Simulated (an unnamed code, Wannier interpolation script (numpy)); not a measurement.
**MnHg: Hall response under strain**

How sensitive is the Hall response of MnHg to the lattice?

Program: the unnamed code. Level of theory: PBE, plane waves, spinors with spin–orbit coupling; Wannier interpolation. Results are calculated unless marked as measured.

Most raw output is cut from this account.

### 1. The structure

Symmetry: P4/mmm, No. 123, tetragonal system. Conventional cell: a = 3.288 Å, b = 3.288 Å, c = 3.313 Å, α = 90.00°, β = 90.00°, γ = 90.00°. Mn has 8 Hg at 2.85 Å nearest. Nearest to Hg lie 8 Mn at 2.85 Å. Farther neighbours are not listed.

The cell is taken from the Crystallography Open Database. 

### 2. SCF on spinors, the unnamed code

Anomalous and spin Hall currents need spin–orbit coupling here, so the states are spinors from the start. The run fixes the density and the energy scale for the windows of the Wannier step. With the coupling on, the direction of the moments lowers the symmetry and decides which components may be finite. A path through the zone is solved too, as a test for the model.

Starting order: parallel moments, majority spin along (0.00, 0.00, 1.00).

File input.yaml:

```yaml
crystal:
  lattice:
    - [3.288, 0.0, 0.0]
    - [0.0, 3.288, 0.0]
    - [0.0, 0.0, 3.313]
  atoms:
    - { symbol: Mn, position: [0.5, 0.5, 0.5], spin: 3.5, spin_axis: [0.0, 0.0, 1.0] }
    - { symbol: Hg, position: [0.0, 0.0, 0.0] }
kpoints:
  mp_grid: { grid: [6, 6, 6] }
  band_path:
    path:
      - [0.0, 0.0, 0.0]
      - [0.0, 0.5, 0.0]
      - [0.5, 0.5, 0.0]
      - [0.0, 0.0, 0.0]
      - [0.0, 0.0, 0.5]
      - [0.0, 0.5, 0.5]
    npoints: 15
scf:
  occupations: { method: fermi_dirac, width: 0.05 }
  n_extra_bands: 19
  max_iter: 120
hamiltonian:
  xc: pbe
  pseudopotentials: { kind: nc_fr }
magnetization:
  noncollinear: true
  spin_orbit: true
basis:
  ecutwfc: 1040.0
output:
  write_bands: true
  eigenvalues: true
checkpoint:
  write: ck
```

Started as:

```bash
$ dft run input.yaml --threads 2 --pin off --max-ram 5120MiB --backend cpu --events-out ev --progress --plain --runs-dir out
```

It took 74 s on 2 threads of Arm Neoverse V1, shared host; peak memory 0.74 GiB; 2.5 min of CPU time.

Read from the output:

```yaml
fermi_energy: 16.71 eV
magnetization: 3.976 μB
```

The run ends ferromagnetic, in the typed pattern.

The cutoff lies under the one recommended for these potentials, to save time; total energies need not be converged at it.

### 3. The Wannier set

Hall sums need up to millions of k-points, far too many to solve directly. Wannier functions carry the Hamiltonian from a coarse mesh to any point. States in the frozen window are kept exactly on the mesh, and the wide outer window gives the s and p orbitals states to project on.

Trial orbitals: Mn 4s, Mn 4p, Mn 3d, Hg 6s, Hg 6p and Hg 5d (36 spinor functions). The windows are counted from the Fermi energy of the run before: outer to 36.4 eV above it, frozen to 3.0 eV.

input.yaml, the sections that differ from step 2:

```yaml
kpoints:
  mp_grid: { grid: [6, 6, 6] }
checkpoint:
  read: ck
  post_process_only: true
output:
  wannier:
    kmesh: [4, 4, 4]
    projections:
      - { species: Mn, l: s, shell: 4 }
      - { species: Mn, l: p, shell: 4 }
      - { species: Mn, l: d, shell: 3 }
      - { species: Hg, l: s, shell: 6 }
      - { species: Hg, l: p, shell: 6 }
      - { species: Hg, l: d, shell: 5 }
    seedname: w
    disentanglement: { window: [6.7, 53.05], frozen_window: [6.7, 19.71] }
# crystal, scf, hamiltonian, magnetization, basis: as in step 2
```

It took 2.7 min on 2 threads; peak memory 1.1 GiB.

The run warns that some states missed the solver's threshold; the test on the path below shows whether that reached the model.

The run wrote the overlaps, projections and energies for the next step.

### 4. Interpolation on dense meshes

The Berry curvature peaks sharply where spin–orbit coupling splits states near the Fermi energy, so the sum is repeated on finer meshes, and a temperature smooths the occupation step.

A script picks the subspace from the projections, lowers the spread by a short descent, and takes spin and orbital operators from the orthonormalised projections. Pairs of states closer than 0.02 eV are damped in the spin and orbital sums (the key broadening serves the optics alone). Meshes are rounded to multiples of the Wannier mesh, and the results are averaged over the point group, which imposes its zeros and equalities. The tops of the windows are set anew from the energies on the Wannier mesh. The key l_leaves_out drops the listed p shells from the orbital operator. Vectors are given as (σ_yz, σ_zx, σ_xy). The axis is that of the majority spin, which the programs print as a positive magnetization (up less down electrons); the magnetic moment of electrons points against their spin, so papers that count along it give the other sign.

File berry.in:

```
seed = w
model = projections
fermi_energy = 16.70587
temperature = 300
threads = 2
electrons = 19
moments = -0.000 0.000 3.617  0.000 -0.000 0.020
meshes = 16 16 16  36 36 36  56 56 56
reduce_mesh = true
outer_window = 6.7 52.88
frozen_window = 6.7 19.71
subspace_iterations = 15
spread_steps = 150
start = atomic
l_leaves_out = 2 5  # p shells of the metals
broadening = 0.05
plane = -0.5 -0.5 -0.0  1 0 0  0 1 0
plane_points = 61
node_window = 0.2
node_mesh = 14
tight_binding_limit = true
bands_file = bands.tsv
path = 0 0 0  0 0.5 0  0.5 0.5 0  0 0 0  0 0 0.5  0 0.5 0.5
check_window = 1.5
```

Started as:

```bash
$ python berry.py berry.in
```

The job ended after 64 s (2 threads; peak memory 0.32 GiB).

Counting electrons on the dense mesh moves the Fermi energy by -54 meV from the typed one; the mesh and smearing of the self-consistent run and the miss of the model all enter. All sums of the script use the moved value.

The model follows the run's bands within 1.5 eV of the Fermi energy to 14 meV r.m.s. and 89 meV at worst, inside the 50 and 400 meV that were set as limits.

On the meshes from coarse to fine the Hall conductivity along the spin axis at 300 K reads -74, -27 and -33 S/cm. The last step changes it by about 18 %, so the sum is not converged.

On the meshes from coarse to fine the spin Hall component z:xy at 300 K reads 62, 98 and 89 (hbar/e) S/cm. The last step changes it by about 10 %, so the sum is not converged.

T = 300 K, mesh [56, 56, 56]. Anomalous Hall conductivity, xy against shift of the Fermi energy, zero at the neutral filling:

```tsv
shift of the Fermi energy (eV)	anomalous Hall conductivity, xy (S/cm)
-1.50	-126
-1.40	-140
-1.30	-171
-1.20	-159
-1.10	-228
-1.00	-304
-0.90	-344
-0.80	-412
-0.65	-352
-0.55	-296
-0.45	-282
-0.35	-224
-0.25	-152
-0.15	-99.7
-0.05	-54.4
0.00	-32.5
0.05	-20.3
0.15	5.8
0.25	-104
0.35	-118
0.45	-264
0.55	-309
0.65	-355
0.80	283
0.90	449
1.00	135
1.10	160
1.20	-36.9
1.30	-84.3
1.40	557
1.50	346
```

T = 300 K, mesh [56, 56, 56]. The spin Hall conductivity, z:xy by shift of the Fermi energy, zero at the neutral filling:

shift of the Fermi energy (eV), spin Hall conductivity, z:xy ((hbar/e) S/cm) and a bar from the least value:
```
    -1.50        272 ##############################
    -1.40        226 ############################
    -1.30        188 ##########################
    -1.20        185 #########################
    -1.10        169 #########################
    -1.00        149 ########################
    -0.90        130 #######################
    -0.80        162 ########################
    -0.65        170 #########################
    -0.55        146 #######################
    -0.45        148 #######################
    -0.35        136 #######################
    -0.25        120 ######################
    -0.15        107 #####################
    -0.05         94 #####################
     0.00         89 ####################
     0.05         78 ####################
     0.15         54 ###################
     0.25        -20 ###############
     0.35        -58 #############
     0.45       -155 ########
     0.55       -252 ###
     0.65       -300 
     0.80       -168 #######
     0.90       -168 #######
     1.00       -153 ########
     1.10        -91 ###########
     1.20          6 ################
     1.30         20 #################
     1.40       -102 ##########
     1.50        -29 ##############
```

### 5. The state with spin–orbit coupling, the unnamed code

The cell is changed (axial strain +0.040, counted from the unstrained cell), and the chain is run anew.

Starting order: parallel moments, majority spin along (0.00, 0.00, 1.00).

The cell differs from the one that the last finished run ended in (a 3.288 → 3.224 Å, b 3.288 → 3.224 Å, c 3.313 → 3.446 Å).

input.yaml, the sections that differ from step 3:

```yaml
crystal:
  lattice:
    - [3.22414926, 0.0, 0.0]
    - [0.0, 3.22414926, 0.0]
    - [0.0, 0.0, 3.44552]
  atoms:
    - { symbol: Mn, position: [0.5, 0.5, 0.5], spin: 3.5, spin_axis: [0.0, 0.0, 1.0] }
    - { symbol: Hg, position: [0.0, 0.0, 0.0] }
kpoints:
  mp_grid: { grid: [7, 7, 6] }
  band_path:
    path:
      - [0.0, 0.0, 0.0]
      - [0.0, 0.5, 0.0]
      - [0.5, 0.5, 0.0]
      - [0.0, 0.0, 0.0]
      - [0.0, 0.0, 0.5]
      - [0.0, 0.5, 0.5]
    npoints: 15
output:
  write_bands: true
  eigenvalues: true
checkpoint:
  write: ck
# scf, hamiltonian, magnetization, basis: as in step 3
```

Started as:

```bash
$ dft run input.yaml --threads 2 --pin off --max-ram 5120MiB --backend cpu --events-out ev --progress --plain --runs-dir out
```

Run time: 74 s. Hardware: 2 threads; peak memory 0.75 GiB.

This step gave:

| Item | Value |
| --- | --- |
| Fermi energy | 16.63 eV |
| magnetization | 3.927 μB |

The run ends ferromagnetic, in the typed pattern.

### 6. Overlaps and projections

The Wannier step is made anew for this run.

Trial orbitals: Mn 4s, Mn 4p, Mn 3d, Hg 6s, Hg 6p and Hg 5d (36 spinor functions). The windows are counted from the Fermi energy of the run before: outer to 36.4 eV above it, frozen to 3.0 eV.

input.yaml, the sections that differ from step 5:

```yaml
kpoints:
  mp_grid: { grid: [7, 7, 6] }
checkpoint:
  read: ck
  post_process_only: true
output:
  wannier:
    kmesh: [4, 4, 4]
    projections:
      - { species: Mn, l: s, shell: 4 }
      - { species: Mn, l: p, shell: 4 }
      - { species: Mn, l: d, shell: 3 }
      - { species: Hg, l: s, shell: 6 }
      - { species: Hg, l: p, shell: 6 }
      - { species: Hg, l: d, shell: 5 }
    seedname: w
    disentanglement: { window: [6.7, 52.98], frozen_window: [6.7, 19.63] }
# crystal, scf, hamiltonian, magnetization, basis: as in step 5
```

Wall time 2.7 min (2 threads); peak memory 1.1 GiB.

The run warns that some states missed the solver's threshold; the test on the path below shows whether that reached the model.

The run wrote the overlaps, projections and energies for the next step.

### 7. Sums over the zone

The script again builds its own model from the overlaps and sums it.

File berry.in:

```
seed = w
model = projections
fermi_energy = 16.62977
temperature = 300
threads = 2
electrons = 19
moments = -0.000 -0.000 3.595  0.000 -0.000 0.009
meshes = 16 16 16  36 36 36  56 56 56
reduce_mesh = true
outer_window = 6.7 52.89
frozen_window = 6.7 19.63
subspace_iterations = 15
spread_steps = 150
start = atomic
l_leaves_out = 2 5  # p shells of the metals
broadening = 0.05
plane = -0.0 -0.5 -0.5  0 1 0  0 0 1
plane_points = 61
node_window = 0.2
node_mesh = 14
tight_binding_limit = true
bands_file = bands.tsv
path = 0 0 0  0 0.5 0  0.5 0.5 0  0 0 0  0 0 0.5  0 0.5 0.5
check_window = 1.5
```

Started as:

```bash
$ python berry.py berry.in
```

Wall time 70 s (2 threads); peak memory 0.34 GiB; 1.9 min of CPU time.

The model follows the run's bands within 1.5 eV of the Fermi energy to 25 meV r.m.s. and 190 meV at worst, inside the 50 and 400 meV that were set as limits.

On the meshes from coarse to fine the Hall conductivity along the spin axis at 300 K reads -38, 34 and -17 S/cm. The value is small, and the last step changes it by about 51.

On the meshes from coarse to fine the spin Hall component z:xy at 300 K reads 124, 154 and 159 (hbar/e) S/cm. The last step changes it by about 3 %.

### 8. The other members

The remaining members follow the same steps, on meshes that follow the cell. Their meshes and the values on the three meshes of the zone sum are listed; a run whose values don't stand shows the reason.

```tsv
run	SCF mesh	Wannier mesh	finest sum	net moment (μB)	Hall value where the run is magnetic, else spin Hall, on the three meshes
axial strain +0.080	7×7×6	4×4×4	56×56×56	3.90	-112, -41, -41
axial strain -0.040	6×6×7	4×4×4	56×56×56	4.02	-87, -123, -82
axial strain +0.020	7×7×6	4×4×4	56×56×56	3.94	-3, 81, -4
```

### 9. Side by side

```tsv
run	Hall conductivity along the spin axis (S/cm)	spin Hall conductivity ((hbar/e) S/cm)	miss along the path near the Fermi energy, r.m.s. (eV)	core-minutes
unstrained	-33	89	0.0145	10.0
axial strain +0.040	-17	159	0.0249	10
axial strain +0.080	-41	84	0.0182	9.7
axial strain -0.040	-82	66	0.0149	13
axial strain +0.020	-4	144	0.0217	10.0
```

The runs together. Table of anomalous Hall conductivity by shift of the Fermi energy, zero at the neutral filling:

```tsv
shift of the Fermi energy (eV)	unstrained (S/cm)	axial strain +0.040 (S/cm)	axial strain +0.080 (S/cm)	axial strain -0.040 (S/cm)	axial strain +0.020 (S/cm)
-1.4	-139	-221	-78.6	-192	-211
-1.2	-159	-200	-139	-237	-247
-1.0	-304	-287	-165	-233	-349
-0.8	-412	-509	-410	-349	-451
-0.6	-293	-363	-414	-271	-301
-0.4	-270	-297	-356	-227	-235
-0.2	-119	-126	-222	-124	-99.1
0.0	-32.5	-17.3	-41.2	-81.7	-4.10
0.2	-23.2	-53.4	-21.8	9.4	-73.8
0.4	-192	-210	-130	-386	-128
0.6	-340	-128	-112	-298	-46.7
0.8	283	191	-42.1	-208	352
1.0	135	94.3	332	237	107
1.2	-36.9	-41.0	109	138	-114
1.4	557	183	26.3	167	-131
```

### 10. Outcome

- Hall conductivity along the spin axis, unstrained: -33 S/cm, in doubt
- Hall conductivity along the spin axis, axial strain +0.040: -17 S/cm, in doubt
- Hall conductivity along the spin axis, axial strain +0.080: -41 S/cm, in doubt
- Hall conductivity along the spin axis, axial strain -0.040: -82 S/cm, in doubt
- Hall conductivity along the spin axis, axial strain +0.020: -4 S/cm, in doubt

**Reading.** The Hall conductivity along the spin axis spans -82 to -4, but some of these values are in doubt, so no trend is shown. Atoms moved with the cell and were not relaxed. In doubt for unstrained: the Hall value (not converged in the mesh) and the spin Hall value (not converged in the mesh; on the coarsest mesh the averaging over the point group removed a part that isn't small against it). In doubt for axial strain +0.040: the Hall value (not converged in the mesh). In doubt for axial strain +0.080: the Hall value (the coarsest mesh lies far off, so two meshes alone agree) and the spin Hall value (on the coarsest mesh the averaging over the point group removed a part that isn't small against it). In doubt for axial strain -0.040: the Hall value (not converged in the mesh) and the spin Hall value (not converged in the mesh). In doubt for axial strain +0.020: the Hall value (not converged in the mesh) and the spin Hall value (not converged in the mesh; on the coarsest mesh the averaging over the point group removed a part that isn't small against it). The net moments of the self-consistent runs, an atom, are 1.99 μB (unstrained), 1.96 μB (axial strain +0.040), 1.95 μB (axial strain +0.080), 2.01 μB (axial strain -0.040) and 1.97 μB (axial strain +0.020). The last mesh step of the sums reaches 85 S/cm, and differences under that aren't resolved. The key l_leaves_out is set in some of the runs alone, so the orbital Hall values in their logs rest on different operators. Some of the Wannier steps also ran the program's own minimisation, which adds to their cost and isn't used in the sums. Axial strain changes the main axis by the stated share at fixed volume. Only the intrinsic part is computed; wherever there are carriers, scattering adds side-jump and skew parts of either sign. The typed magnetic state was kept; it was not shown to be the lowest, and a real sample may order otherwise.

[Logs and program files are shortened in this print: banners, set-up blocks, solver, clock and traceback lines can be left out without a mark of their own.]

[Logs are printed without paths, hosts, clocks, repeated set-up lines and the standing remarks that a program may print on its own settings, such as how far it seeks lower states.]

[Hosts, paths, dates, database ids (printed as entryN), source tags and the programs' standing remarks are cut or masked in the printed files.]

[Where a cell is said to come from a database of computed structures, the database is the Materials Project.]

[Lattice constants of own cells that a recipe calls measured were typed without a cited source.]
